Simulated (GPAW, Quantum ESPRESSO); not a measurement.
Consider Ag2O3 (Pn-3m).

```cif
data_structure
_symmetry_space_group_name_H-M 'P 1'
_symmetry_Int_Tables_number 1
_cell_length_a 4.9040
_cell_length_b 4.9040
_cell_length_c 4.9040
_cell_angle_alpha 90.000
_cell_angle_beta 90.000
_cell_angle_gamma 90.000
_cell_volume 117.94
loop_
_atom_site_label
_atom_site_type_symbol
_atom_site_fract_x
_atom_site_fract_y
_atom_site_fract_z
_atom_site_occupancy
Ag1 Ag 0.75000 0.25000 0.75000 1
Ag2 Ag 0.75000 0.75000 0.25000 1
Ag3 Ag 0.25000 0.75000 0.75000 1
Ag4 Ag 0.25000 0.25000 0.25000 1
O5 O 0.00000 0.00000 0.50000 1
O6 O 0.00000 0.50000 0.50000 1
O7 O 0.50000 0.50000 0.00000 1
O8 O 0.00000 0.50000 0.00000 1
O9 O 0.50000 0.00000 0.50000 1
O10 O 0.50000 0.00000 0.00000 1
```

Absorber: atom 5, with 4 Ag at 2.12 Å (tetrahedral, site symmetry -42m). Method: Quantum ESPRESSO XSpectra, PBE, excited-electron core hole (neutral cell), 10-atom cell with 4.9 Å between holes, 6×6×6 k points, dipole transitions, Lorentzian half width 0.3 eV up to 4 eV, rising linearly to 2.5 eV at 25 eV.

Q: What does the O K edge look like?

Main maxima up to 24 eV above the zero (height): 0.1 eV (3.22), 4.8 eV (1.04), 8.4 eV (1.65) and 15.8 eV (1.31). A K edge sees empty p states on the absorber. The total-energy difference is 536.63 eV. One term is added: -8.91 eV, since the hole is spin-paired here and a spin-polarised one costs that much less in the free atom (computed apart). The photon energy is then 527.72 eV. The functional leaves an error of a few eV in such absolute values.

The O K spectrum (energy from the energy zero of the input (xe0, at the border of filled and empty states); intensity scaled to a mean of 1 over the first 20 eV; the points at xe0, where the cut of filled states can leave a spike, are interpolated):

```csv
E (eV),intensity
-2.00,0.08
-1.25,0.17
-0.50,0.61
0.25,3.19
1.00,0.54
1.75,0.19
2.50,0.14
3.25,0.24
4.00,0.60
4.75,1.03
5.50,0.64
6.25,0.53
7.00,0.97
7.75,1.46
8.50,1.64
9.25,1.33
10.00,1.01
10.75,0.90
11.50,0.93
12.25,1.00
13.00,1.10
13.75,1.18
14.50,1.23
15.25,1.29
16.00,1.30
16.75,1.23
17.50,1.09
18.25,0.99
19.00,0.94
19.75,0.91
20.50,0.88
21.25,0.87
22.00,0.91
22.75,0.98
23.50,1.04
24.25,1.07
25.00,1.06
25.75,1.03
26.50,0.97
27.25,0.90
28.00,0.82
28.75,0.76
29.50,0.70
30.25,0.66
31.00,0.64
31.75,0.63
```

The unit cell's mesh shows no gap over 0.35 eV. That is right for a metallic compound; for a small-gap or correlated insulator it would be the fault of the functional or of the assumed magnetic order, and the hole would be screened too well. The holes are only 4.9 Å apart, so the shape is probably not converged with cell size; no larger cell was run here. The structure is a published determination, not relaxed.

Wall times of the underlying runs (PBE, Ag2O3, 10 atoms, cutoff 50 Ry), on shared hosts:

| program | run | k-mesh | core hole | hardware | wall time |
| --- | --- | --- | --- | --- | --- |
| Quantum ESPRESSO's pw.x | SCF | 6×6×6 | – | 4 MPI ranks of Arm Neoverse V2 | 66 s |
| Quantum ESPRESSO's pw.x | SCF | 5×5×5 | XCH | 4 MPI ranks of Arm Neoverse V2 | 39 s |
| Quantum ESPRESSO's xspectra.x | a stored spectrum broadened anew | 6×6×6 | XCH | 1 thread of Arm Neoverse V2 | 5.4 s |

Each time is that of one step. Some steps read the files of earlier runs, which need not all be listed here.

[Banner, clock and machine lines of the logs are left out without a mark of their own.]

[Logs are printed without paths, hosts, clocks, repeated set-up lines and the standing remarks that a program may print on its own settings, such as how far it seeks lower states.]

[Hosts, paths, dates, database ids (printed as entryN), source tags and the programs' standing remarks are cut or masked in the printed files.]

[Lists of maxima count a maximum above −3 eV only where it reaches 4 % of the highest in the window and stands out from its surroundings by 2 % of it (1.5 % where it reaches 55 %); shoulders and weaker maxima are passed over, and of the rest the first, up to two pre-edge ones and the few strongest are named.]

[This study's Quantum ESPRESSO runs used version 7.5.]
